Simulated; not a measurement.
# GaP (P6_3mc): from the cell to its phonons, part 2 of 2

How does GaP (P6_3mc) vibrate, and is this structure a minimum?

DFT LDA, scalar-relativistic, plane waves, PAW; PAW set soft_1.

So far, gap on the k-mesh (eV): step 2 (relaxation) 1.29. The relaxed cell has a = 3.799, c = 6.265 Å (conventional setting).

### Step 3. Tight relaxation (continued)

Valence density in the ac plane at fractional y = 0.333, with atoms of Ga and P within 0.2 Å of it. It is the smooth field of the valence electrons, not physical close to the nuclei.

Values in e/Å³, 23 rows by 14 columns, each cell a mean:
```
 0  0  0  0  0  0  1  1  1  1  1  1  1  0
 0  0  0  0  0  0  1  1  1  0  0  1  1  0
 0  0  0  0  0  0  1  1  0  0  0  1  1  0
 0  0  0  0  0  0  1  1  0  0  0  1  1  0
 0  0  0  0  0  0  0  1  1  1  1  1  0  0
 0  0  0  0  0  0  0  0  1  1  1  1  0  0
 0  0  0  0  0  0  0  0  1  1  1  0  0  0
 0  0  0  0  0  0  0  0  0  1  1  0  0  0
 0  0  0  0  0  0  0  0  1  1  1  1  0  0
 0  0  0  0  0  0  0  1  3  6  5  1  0  0
 0  0  0  0  0  0  1  2 13 29 21  4  1  0
 0  0  0  0  0  0  1  2 15 34 24  5  1  0
 0  0  0  0  0  0  1  1  6 12  9  2  1  0
 0  0  0  0  0  0  0  1  1  2  1  1  0  0
 0  0  0  0  0  0  0  0  0  0  0  0  0  0
 0  0  0  0  0  0  0  0  0  0  0  0  0  0
 0  0  0  0  0  0  0  0  0  0  0  0  0  0
 0  0  0  0  0  0  0  0  0  0  0  0  0  0
 0  0  0  0  0  0  0  0  0  0  0  0  0  0
 0  0  0  0  0  0  0  0  0  0  0  0  0  0
 0  0  0  0  0  0  0  0  0  0  0  0  0  0
 0  0  0  0  0  0  0  0  0  0  0  0  0  0
 0  0  0  0  0  0  0  0  0  1  0  0  0  0
```
Columns run along a (3.8 Å), rows up along c (6.3 Å). Atoms in or near the plane, at fractional coordinates: Ga at (0.67, 0.50), P at (0.67, 0.87).

The largest force component left is 0.26 meV/Å and the pressure is -0.002 GPa, within the tolerances set. The cell now holds 19.58 Å³/atom.

### Step 4. Modes at Γ

The zone centre is the only wavevector solved here; it holds the modes that light can see, as far as symmetry allows. No field response is asked.

input.yaml

```yaml
crystal:
  lattice:
    - [3.7990721873, 0.0, 0.0]
    - [-1.8995360937, 3.290093025, 0.0]
    - [0.0, 0.0, 6.2651922563]
  atoms:
    - { symbol: Ga, position: [0.6666666667, 0.3333333333, 0.5001089093] }
    - { symbol: Ga, position: [0.3333333333, 0.6666666667, 0.0001089093] }
    - { symbol: P, position: [0.6666666667, 0.3333333333, 0.8738910907] }
    - { symbol: P, position: [0.3333333333, 0.6666666667, 0.3738910907] }
kpoints:
  mp_grid: { grid: [9, 9, 4] }
hamiltonian:
  xc: lda
  pseudopotentials: { kind: paw, paw: { folder: soft_1 }, xc_functional: pbe }
scf:
  occupations: { method: fixed }
output:
  eigenvalues: true
phonons:
  method: dfpt
```

Launch:

```bash
$ dft run input.yaml --threads 4 --pin off --max-ram 8192MiB --backend cpu --events-out ev --progress --plain --runs-dir out
```

Numbers of over 12 decimals in the logs are rounded to 6 here.

Output:

```text
[...]
Crystal: 4 atoms, lattice volume = 78.311 Å³
Basis set: ecut = 420 eV, 1521 PW (Γ), exchange–correlation on 54×54×96 points (8 copies of the dense FFT grid, shifted against one another)
Bands: 22, of which v1, the nominal top of the filled ones, is band 18 counted from 1 (17 counted from 0)
Symmetry: 12 space group operations
k-points: 95 of 324 (irreducible under 2 space group operations, time reversal used)
[...]
SCF iter   1: F=—  HF=-8867.909709 eV  |F-HF|=—  |Δ(HF+E_count)|=         —  Δρ=4.50e-2  dr2=1.35e0  ethr=3.10e-3  ⟨swp⟩=5.0  Hψ=8920  notcnv=0  defer=182
[...]
SCF iter  10: F=-8867.509419 eV  HF=-8867.509419 eV  |F-HF|=0.00e0  |Δ(HF+E_count)|=  2.76e-10  Δρ=1.38e-7  dr2=1.21e-11  ethr=1.00e-12  ⟨swp⟩=11.6  Hψ=14498  notcnv=0
SCF 1 converged in 10 iterations: F = -8867.509419 eV  dr2 = 1.21e-11
[...]
DFPT response loops at Γ: preconditioner auto → Resta (q_TF=auto, 2.397 Å⁻¹)  ε∞=6.8 (no band partly filled); β = 1.00, the filter's whole step (`scf.mixing.beta` (0.50) is not read by the response loops at its default; to damp them type it under 1.00, their step now; it binds the ground state too); Broyden in place of MSR1
SCF converged after 10 iterations
Free energy (F): -8867.509419 eV
[...]
Internal energy: -8867.509419 eV  (E = F + TS)
E sigma→0 (E₀):  -8867.509419 eV
Fermi energy:    7.359693 eV
[...]
--- Band table (eV; the first three rows and the last of 95) ---
  k-point 0: bands = [... 14 lower, 6.0471, 7.1582, 7.3597, 7.3597, 8.6459, 9.2521, 10.8821, 10.8821]
  k-point 1: bands = [... 14 lower, 6.2007, 6.2007, 7.1132, 7.1132, 8.8507, 10.0890, 11.1034, 11.1034]
  k-point 2: bands = [... 14 lower, 6.6136, 6.6136, 6.6136, 6.6136, 9.4394, 9.4394, 11.6792, 11.6792]
  k-point 94: bands = [... 14 lower, 4.1224, 4.1224, 5.1378, 5.1378, 10.0964, 10.0964, 12.0898, 12.0898]
--- Phonons (Γ-DFPT): 4 representative perturbations + reference, on 95 of 324 k-points (Σ response iterations 13) ---
  k mesh reduced under 2 symmetry operations, with k and −k counted as one. Each operation leaves every solved perturbation unchanged. A smaller set is not used because it would not reduce the number of displacements times k-points to solve
  ASR residual: 1.573e-4 → 0.000e0 eV/Å²; symmetrization residual: 1.516e-5 eV/Å²
  ASR residual per site (eV/Å²): 1.57e-4 1.57e-4 4.24e-5 4.24e-5
  Γ frequencies (cm⁻¹): 0.00 0.00 0.00 75.60 75.60 232.53 357.13 357.13 362.80 365.83 365.83 374.30
  non-analytic LO–TO correction: not included (Born effective charges unavailable; polar crystals: no LO–TO splitting at Γ)
```

Run time: 87 s. Hardware: 4 threads of AMD EPYC (Zen 3), shared host; peak memory 0.85 GiB.

In the SCF lines HF is the Harris–Foulkes energy and dr2 the Hartree energy of the density residual, in eV; the loop may stop once dr2 is under the threshold and the program's other checks hold. Hψ counts applications of the Hamiltonian.

This step gave:

```yaml
sum_rule_residual_before_enforcement: 1.57e-4 eV/Å²
point_group: 6mm
highest_optical_mode_at_the_zone_centre_no_lo_to_term: 374.3 cm⁻¹
lowest_optical_zone_centre_mode: 75.6 cm⁻¹
```

Without the LO-TO term. Patterns of degenerate modes are one choice out of their space. The modes at Γ (shares of kinetic energy by element, %):

```csv
mode,frequency (cm⁻¹),symmetry,Ga %,P %
1,0.0,acoustic,69,31
2,0.0,acoustic,69,31
3,0.0,acoustic,69,31
4,75.6,E2,73,27
5,75.6,E2,73,27
6,232.5,B1,98,2
7,357.1,E2,27,73
8,357.1,E2,27,73
9,362.8,A1,31,69
10,365.8,E1,31,69
11,365.8,E1,31,69
12,374.3,B1,2,98
```

Displacements in mode 4 (75.6 cm⁻¹), the largest set to 1:
```
Ga1  1.00  0.00  0.00
Ga2 -1.00  0.00  0.00
P3  -0.91  0.00  0.00
P4   0.91  0.00  0.00
```

Displacements in mode 7 (357.1 cm⁻¹), the largest set to 1:
```
Ga1 -0.41  0.00  0.00
Ga2  0.41  0.00  0.00
P3  -1.00  0.00  0.00
P4   1.00  0.00  0.00
```

Before it was imposed, the acoustic sum rule was missed by 1.6e-4 eV/Å². Small misses are needed for a sound result but don't prove that mesh and cutoff are converged. The lowest optical mode is real, 75.6 cm⁻¹.

### Step 5. Summary of results

- space group after relaxation (within 0.01 Å): P6_3mc
- volume per atom: 19.6 Å³
- gap on the k-mesh: 1.29 eV
- highest optical mode at the zone centre (no LO-TO term): 374 cm⁻¹
- lowest optical zone-centre mode: 75.6 cm⁻¹
- imaginary modes at Γ (the only wavevector solved): none

In words: The structure is stable against zone-centre distortions, since no mode there is imaginary; other wavevectors were not solved, so zone-boundary instabilities are untested. Without the field, the optical modes at Γ span 76 to 374 cm⁻¹. No dispersion was computed. The highest mode in this list at Γ, 374.3 cm⁻¹, is mostly motion of P (98 % of the kinetic energy). The PAW files were made for PBE and serve the other functionals too. These are harmonic frequencies at zero temperature: anharmonic shifts, linewidths and thermal expansion are left out.

[Logs are printed without paths, hosts, clocks, repeated set-up lines and the standing remarks that a program may print on its own settings, such as how far it seeks lower states.]

[Hosts, paths, dates, database ids (printed as entryN), source tags and the programs' standing remarks are cut or masked in the printed files.]
